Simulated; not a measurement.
# Na2S: valence-band photoemission, part 2 of 3

What would valence photoemission of Na2S look like, and what sets its shape?

unnamed code; DFT, PBE, plane-wave PAW, default files, scalar-relativistic (the session's first sound run).

So far. Step 2 (Self-consistent run, DOS and bands): At this level the gap is 2.48 eV on the path. Step 3 (With r²SCAN): At this level the gap is 3.03 eV on the path.

The database entry behind the starting cell differs from later determinations by our own check (about 0.15 % long), so it need not match the best structure at ambient conditions.

**4. A hybrid functional**

This step: DFT, PBE0, plane-wave PAW, default files, scalar-relativistic (unnamed code).

Exact exchange corrects much of the semilocal gap error, at a far higher cost.

Input file input.yaml:

```yaml
crystal:
  lattice:
    - [0.0, 3.2735, 3.2735]
    - [3.2735, 0.0, 3.2735]
    - [3.2735, 3.2735, 0.0]
  atoms:
    - { symbol: S, position: [0.0, 0.0, 0.0] }
    - { symbol: Na, position: [0.75, 0.75, 0.75] }
    - { symbol: Na, position: [0.25, 0.25, 0.25] }
kpoints:
  mp_grid: { grid: [6, 6, 6] }
scf:
  occupations: { method: fermi_dirac, width: 0.02 }
  n_extra_bands: 10
hamiltonian:
  xc: pbe0
  pseudopotentials: { kind: paw }
output:
  forces: true
  dos:
    projected: true
    de: 0.05
    e_range: [-28, 12]
    method: { smearing: { sigma: 0.15, scheme: gaussian } }
```

The run is started by

```console
dft run input.yaml --threads 2 --pin off --max-ram 4096MiB --backend cpu --events-out ev --progress --plain --runs-dir out
```

Numbers of over 12 decimals in the logs are rounded to 6 here.

What it wrote:

```text
[...]
Crystal: 3 atoms, lattice volume = 70.156 Å³
Basis set: ecut = 420 eV, 1363 PW (Γ), exchange–correlation on 64×64×64 points (8 copies of the dense FFT grid, shifted against one another)
Bands: 22, of which v1, the nominal top of the filled ones, is band 12 counted from 1 (11 counted from 0)
Symmetry: 48 space group operations
[...]
k-points: 16 of 216
[...]
SCF iter   1: F=—  HF=-3878.140901 eV  |F-HF|=—  |Δ(HF+E_count)|=         —  Δρ=1.14e-3  dr2=2.03e-3  ethr=1.77e-3  ⟨swp⟩=9.2  Hψ=1741  notcnv=0
[...]
SCF iter   2: F=-3878.140461 eV  HF=-3878.140539 eV  |F-HF|=7.82e-5  |Δ(HF+E_count)|=   3.62e-4  Δρ=3.56e-4  dr2=1.20e-4  ethr=5.02e-7  ⟨swp⟩=2.2  Hψ=1476  notcnv=0  defer=4
SCF 1 stopped early in 2 iterations: F = -3878.140461 eV  dr2 = 1.20e-4
[...]
Frozen-core exchange: fock
SCF iter   1: F=—  HF=-3879.623605 eV  |F-HF|=—  |Δ(HF+E_count)|=         —  Δρ=5.01e-3  dr2=1.08e-2  ethr=5.01e-6  ⟨swp⟩=6.5  Hψ=1577  notcnv=0
[...]
SCF iter   6: F=-3879.622087 eV  HF=-3879.622092 eV  |F-HF|=5.10e-6  |Δ(HF+E_count)|=   1.85e-6  Δρ=2.31e-5  dr2=1.84e-6  ethr=3.66e-8  ⟨swp⟩=3.1  Hψ=628  notcnv=0
SCF 2 stopped early in 6 iterations: F = -3879.622087 eV  dr2 = 1.84e-6
hybrid outer 1: dexx = +4.965e-3 eV, tail = 1.43e-5 eV
Frozen-core exchange: fock
SCF iter   1: F=—  HF=-3879.621988 eV  |F-HF|=—  |Δ(HF+E_count)|=         —  Δρ=5.57e-5  dr2=1.39e-6  ethr=2.98e-7  ⟨swp⟩=4.9  Hψ=961  notcnv=0
[...]
SCF iter   2: F=-3879.621988 eV  HF=-3879.621988 eV  |F-HF|=2.37e-9  |Δ(HF+E_count)|=   5.32e-7  Δρ=6.36e-6  dr2=5.12e-8  ethr=4.29e-9  ⟨swp⟩=3.0  Hψ=714  notcnv=0
SCF 3 converged in 2 iterations: F = -3879.621988 eV  dr2 = 5.12e-8
  Residual-converged pass: ⟨swp⟩=3.0  Hψ=653  notcnv=0  max |occ|·‖R‖ = 6.3e-6 eV (tolerance 6.7e-6 eV)  dr2=5.11e-8  dr2_onsite=6.97e-9  max |Δocc| = 0.0e0
hybrid outer 2: dexx = +1.957e-7 eV, tail = 1.20e-7 eV, Δε = 2.59e-3 eV (about 3.37e-4 eV left of the loop's levels)
hybrid SCF converged: 2 outer / 8 inner (+2 warm-up), last move |dexx| = 1.96e-7 eV, tail = 1.20e-7 eV
Stability not checked: this state was not tested for a lower state beside it, because the functional holds exact exchange (a hybrid, or Hartree-Fock), whose exchange loop this test does not read (fock_operator; see scf.lower_state_search)
Free energy (F): -3879.621988 eV
Frozen-core exchange: fock
[...]
Internal energy: -3879.621988 eV  (E = F + TS)
E sigma→0 (E₀):  -3879.621988 eV
Fermi energy:    3.000881 eV
[...]
--- Band table (eV; the first three rows and the last of 16) ---
  k-point 0: bands = [... 8 lower, -10.3178, 0.9160, 0.9160, 0.9160, 5.0496, 10.5585, 10.5585, 10.5585, ... 6 higher]
  k-point 1: bands = [... 8 lower, -10.2532, 0.3130, 0.8752, 0.8752, 5.8333, 10.1858, 10.6539, 10.6539, ... 6 higher]
  k-point 2: bands = [... 8 lower, -10.1190, -0.5372, 0.7978, 0.7978, 7.0197, 9.5180, 10.1603, 10.1603, ... 6 higher]
  k-point 15: bands = [... 8 lower, -9.9642, -0.4494, 0.0844, 0.3041, 7.0538, 9.4414, 10.6444, 10.7607, ... 6 higher]
```

Wall time 11 s (2 threads of Arm Neoverse V2, shared host); peak memory 1.6 GiB.

Numbers from this step:

* free energy: -3879.6220 eV
* Fermi energy: 3.001 eV
* gap on the k-mesh: 4.134 eV
* share of occupied states in no projected shell: 0.0044 of the occupied states in the window

The DOS has structure finer than the step of the table below, so its rows give means over 1 eV, whole bins alone (the curve runs from -25.9 to 14.0 eV). Peaks (eV: height): total -24.5: 41.1, -11.0: 5.79, -0.3: 6.02; S 3p -1.4: 3.11, -0.3: 5.85; S 3s -11.0: 5.14; Na 3s -1.4: 0.782, 6.9: 1.01, 8.2: 1.66, 9.3: 1.35; Na 3p* 9.3: 2.44, 10.8: 2.20, 11.7: 2.36, 13.2: 2.14.

* holds the states left over by the projection beside any projected weight of its own. Table of DOS by E, zero at the valence-band maximum; means over each step; values in states/eV/cell:

```tsv
E (eV)	total	S 3p	S 3s	Na 3s	Na 3p*	Na 2p
-25	6.75	0.00613	0.00154	0.00430	0	6.73
-24	5.25	0.00398	8.1e-4	0.00296	0	5.25
-23	0	0	0	0	0	0
-22	0	0	0	0	0	0
-21	0	0	0	0	0	0
-20	0	0	0	0	0	0
-19	0	0	0	0	0	0
-18	0	0	0	0	0	0
-17	0	0	0	0	0	0
-16	0	0	0	0	0	0
-15	0	0	0	0	0	0
-14	0	0	0	0	0	0
-13	0	0	0	0	0	0
-12	4.1e-4	0	3.0e-4	1.1e-4	0	0
-11	2.00	2.4e-4	1.77	0.218	0.0102	0
-10	4.8e-4	0	4.6e-4	2.0e-5	0	0
-9	0	0	0	0	0	0
-8	0	0	0	0	0	0
-7	0	0	0	0	0	0
-6	0	0	0	0	0	0
-5	0	0	0	0	0	0
-4	0	0	0	0	0	0
-3	0	0	0	0	0	0
-2	0.572	0.437	0.00370	0.127	0.00400	0
-1	2.81	2.41	0.0224	0.338	0.0386	0
0	2.62	2.55	0.00183	0.0206	0.0519	0
1	0	0	0	0	0	0
2	0	0	0	0	0	0
3	0	0	0	0	0	0
4	0.00926	0	0.00267	0.00650	9.7e-5	0
5	0.148	0.0168	0.0285	0.0819	0.0210	0
6	0.922	0.0957	0.0694	0.351	0.406	0
7	0.933	0.0794	0.0448	0.386	0.423	0
8	1.49	0.0813	0.0273	0.849	0.537	0
9	2.35	0.115	0.00678	0.928	1.30	0
10	1.99	0.0804	0.00591	0.294	1.61	0
11	1.43	0.0223	5.5e-4	0.0427	1.36	0
12	1.47	0.00873	0.00116	0.0196	1.44	0
13	1.42	0.00770	0.00171	0.0224	1.39	0
```

Side by side:

```tsv
quantity	this run	base run	difference
gap on the k-mesh (eV)	4.1336	2.4786	1.65
```

The two runs differ clearly in the gap on the k-mesh: 4.13 eV against 2.48 eV.

**5. Another set of PAW files**

This step: DFT, PBE, plane-wave PAW, JTH files, scalar-relativistic (unnamed code).

Other PAW files test how much hangs on the potentials.

input.yaml, the sections that differ from step 4:

```yaml
kpoints:
  mp_grid: { grid: [8, 8, 8] }
  band_path:
    path:
      - [[0.0, 0.0, 0.0], [0.5, 0.0, 0.5], [0.625, 0.25, 0.625]]
      - [[0.375, 0.375, 0.75], [0.0, 0.0, 0.0], [0.5, 0.5, 0.5], [0.5, 0.25, 0.75], [0.5, 0.0, 0.5]]
    npoints: 15
hamiltonian:
  xc: pbe
  pseudopotentials: { kind: paw, source: jth }
output:
  forces: true
  stress: true
  dos:
    projected: true
    de: 0.05
    e_range: [-28, 12]
    nscf_kmesh: { grid: [12, 12, 12] }
  fatbands: true
# crystal, scf: as in step 4
```

What it wrote:

```text
Warning: <dir> the checks of this S dataset prove no rule for summing its radial tables, as where they were carried onto another mesh than they were made on, and Gregory's rule is taken, under which a leading mesh point left out moves its sums only by what lay on the interval it spanned. That does not make them correct, and they differ from Quantum ESPRESSO's on this file; a re-export a fraction of a mesh step off can move them. hamiltonian.pseudopotentials.radial_quadrature: simpson_from_first_knot sums it by `pw.x`'s rule; on a PAW file no value gives `pw.x`'s numbers. What more to know: hamiltonian.pseudopotentials.radial_quadrature, in the input reference
Warning: <dir> the checks of this Na dataset prove no rule for summing its radial tables, as where they were carried onto another mesh than they were made on, and Gregory's rule is taken, under which a leading mesh point left out moves its sums only by what lay on the interval it spanned. That does not make them correct, and they differ from Quantum ESPRESSO's on this file; a re-export a fraction of a mesh step off can move them. hamiltonian.pseudopotentials.radial_quadrature: simpson_from_first_knot sums it by `pw.x`'s rule; on a PAW file no value gives `pw.x`'s numbers. What more to know: hamiltonian.pseudopotentials.radial_quadrature, in the input reference
[...]
Crystal: 3 atoms, lattice volume = 70.156 Å³
Basis set: ecut = 1440 eV, 8657 PW (Γ), exchange–correlation on 120×120×120 points (8 copies of the dense FFT grid, shifted against one another)
Bands: 22, of which v1, the nominal top of the filled ones, is band 12 counted from 1 (11 counted from 0)
Symmetry: 48 space group operations
[...]
k-points: 29 of 512
[...]
SCF iter   1: F=—  HF=-3878.525046 eV  |F-HF|=—  |Δ(HF+E_count)|=         —  Δρ=5.18e-2  dr2=1.20e0  ethr=3.10e-3  ⟨swp⟩=9.1  Hψ=5102  notcnv=0  defer=4
[...]
SCF iter   7: F=-3878.020525 eV  HF=-3878.020525 eV  |F-HF|=3.23e-8  |Δ(HF+E_count)|=   3.80e-7  Δρ=6.98e-6  dr2=7.87e-8  ethr=4.17e-10  ⟨swp⟩=12.9  Hψ=4857  notcnv=0
SCF 1 converged in 7 iterations: F = -3878.020525 eV  dr2 = 7.87e-8
[...]
SCF converged after 7 iterations
Free energy (F): -3878.020525 eV
[...]
Internal energy: -3878.020525 eV  (E = F + TS)
E sigma→0 (E₀):  -3878.020525 eV
Fermi energy:    3.346888 eV
[...]
--- Stress (GPa, compression-positive) ---
        0.494380       0.000000      -0.000000
       -0.000000       0.494380      -0.000000
        0.000000       0.000000       0.494380
  P = ⅓ Tr σ = 0.4944 GPa (4.944 kbar)
--- Band table (eV; the first three rows and the last of 29) ---
  k-point 0: bands = [... 8 lower, -8.0545, 2.0908, 2.0908, 2.0908, 4.5487, 9.7914, 9.7914, 9.7914, ... 6 higher]
  k-point 1: bands = [... 8 lower, -8.0204, 1.7171, 2.0697, 2.0697, 5.0259, 9.5671, 9.8892, 9.8892, ... 6 higher]
  k-point 2: bands = [... 8 lower, -7.9364, 1.0856, 2.0205, 2.0205, 5.9017, 9.1077, 9.7361, 9.7361, ... 6 higher]
  k-point 28: bands = [... 8 lower, -7.7357, 1.0679, 1.0679, 1.5016, 6.9060, 9.2962, 9.2962, 9.3437, ... 6 higher]
```

Elapsed: 25 s, on 2 threads; peak memory 0.75 GiB.

Numbers from this step:

- free energy: -3878.0205 eV
- Fermi energy: 3.347 eV
- pressure: 0.4944 GPa
- gap on the k-mesh: 2.458 eV
- share of occupied states in no projected shell: 0.0018 of the occupied states in the window
- gap on the path: 2.458 eV
- least direct gap on the path: 2.458 eV

The electronic bands at the labelled points (eV, zero at the valence-band maximum; v1 is the highest filled band, c1 the lowest empty one):

```tsv
point	v4	v3	v2	v1	c1	c2
Γ	-10.14	0.00	0.00	0.00	2.46	7.70
0.47 of the way	-10.01	-0.91	-0.22	-0.22	3.95	6.79
X	-9.83	-1.47	-0.47	-0.47	3.84	6.00
0.47 of the way	-9.83	-1.42	-0.60	-0.44	4.02	6.15
U	-9.83	-1.23	-0.94	-0.36	4.54	6.41
jump to K	-9.83	-1.23	-0.94	-0.36	4.54	6.41
0.47 of the way	-9.96	-1.15	-0.44	-0.07	4.52	6.64
Γ	-10.14	0.00	0.00	0.00	2.46	7.70
0.47 of the way	-10.04	-0.93	-0.06	-0.06	3.70	7.08
L	-9.90	-1.65	-0.14	-0.14	4.76	6.44
0.53 of the way	-9.86	-1.39	-0.67	-0.30	5.31	5.79
W	-9.83	-1.02	-1.02	-0.59	4.82	7.21
0.47 of the way	-9.83	-1.33	-0.67	-0.54	4.29	6.40
X	-9.83	-1.47	-0.47	-0.47	3.84	6.00
```

Of the projections kept (S s, S p, Na s, Na p, not projected), the largest for each band there; the rest of the weight can lie on other orbitals:

```tsv
point	v4	v3	v2	v1	c1	c2
Γ	S s 0.73	S p 0.98	S p 0.98	S p 0.98	Na s 0.72	not projected 0.52
X	S s 0.82	S p 0.74	S p 0.91	S p 0.91	Na p 0.71	Na s 0.93
U	S s 0.80	S p 0.74	S p 0.72	S p 0.94	Na p 0.70	Na s 0.59
K	S s 0.80	S p 0.74	S p 0.72	S p 0.94	Na p 0.70	Na s 0.59
Γ	S s 0.73	S p 0.98	S p 0.98	S p 0.98	Na s 0.72	not projected 0.52
L	S s 0.76	S p 0.54	S p 0.98	S p 0.98	Na s 0.39	Na p 0.52
```

The electronic bands as a text plot (rows in eV, shown from -8.0 to 5.6 only):

```
    5.3 |                  ++++                     ++++
    4.7 |                ++    ++              +++++    +++++
    4.2 |     ++++++   ++                    ++              +++
    3.6 |    +      +++          ++        ++                   +
    3.0 |  ++                      ++    ++
    2.5 |++                          ++++
    1.9 |
    1.3 |
    0.8 |
    0.2 |***                     ************
   -0.4 | ****************************  ***  ********************
   -0.9 |     ***       ******* ***        **         ********
   -1.5 |        *********  ****             ***********    *****
   -2.1 |
   -2.6 |
   -3.2 |
   -3.8 |
   -4.3 |
   -4.9 |
   -5.5 |
   -6.0 |
   -6.6 |
   -7.2 |
   -7.7 |
         Γ           X  U|K            Γ         L        W     X
```

The DOS has structure finer than the step of the table below, so its rows give means over 2 eV, whole bins alone (the curve runs from -23.8 to 11.9 eV). Peaks (eV: height): total -22.3: 118; S 3p -1.3: 4.04, -0.2: 7.09; S 3s -9.9: 10.2; Na 3p -9.9: 2.50, 7.3: 1.66, 7.8: 1.23, 9.5: 1.28; Na 3s -1.3: 0.750, 6.3: 1.36, 7.3: 1.62, 10.9: 0.331.

The DOS by E, zero at the valence-band maximum; means over each step; values in states/eV/cell:

```tsv
E (eV)	total	S 3p	S 3s	Na 3p	Na 3s	Na 2p
-22	6.00	0.00592	8.0e-4	0.0157	0.00331	5.97
-20	0	0	0	0	0	0
-18	0	0	0	0	0	0
-16	0	0	0	0	0	0
-14	0	0	0	0	0	0
-12	0	0	0	0	0	0
-10	1.00	3.5e-4	0.779	0.179	0.0410	0
-8	0	0	0	0	0	0
-6	0	0	0	0	0	0
-4	0	0	0	0	0	0
-2	0.903	0.600	0.0105	0.176	0.115	0
0	2.10	1.90	0.00612	0.134	0.0460	0
2	0.0112	9.7e-4	0.00271	0.00120	0.00618	0
4	0.759	0.117	0.0931	0.400	0.100	0
6	1.23	0.134	0.0535	0.504	0.419	0
8	2.20	0.135	0.0151	0.884	0.456	0
10	1.56	0.0331	0.0153	0.712	0.162	0
```

The two runs compared:

```tsv
quantity	this run	base run	difference
gap on the path (eV)	2.458	2.4786	-0.0206
least direct gap on the path (eV)	2.458	2.4786	-0.0206
gap on the k-mesh (eV)	2.4580	2.4786	-0.0206
```

The gap on the path, least direct gap on the path and gap on the k-mesh move by 0.02 eV at most against the base run, so this change doesn't matter for them.

[end of part 2 of 3]

[Logs are printed without paths, hosts, clocks, repeated set-up lines and the standing remarks that a program may print on its own settings, such as how far it seeks lower states.]

[Hosts, paths, dates, database ids (printed as entryN), source tags and the programs' standing remarks are cut or masked in the printed files.]

[Maps of the electrostatic potential energy from the unnamed code leave out the sawtooth potential of an applied field or a dipole correction, so their vacuum need not be flat; work functions include it.]

[Peak lists hold at most the 14 tallest peaks of each spectrum; further lines can be left out.]
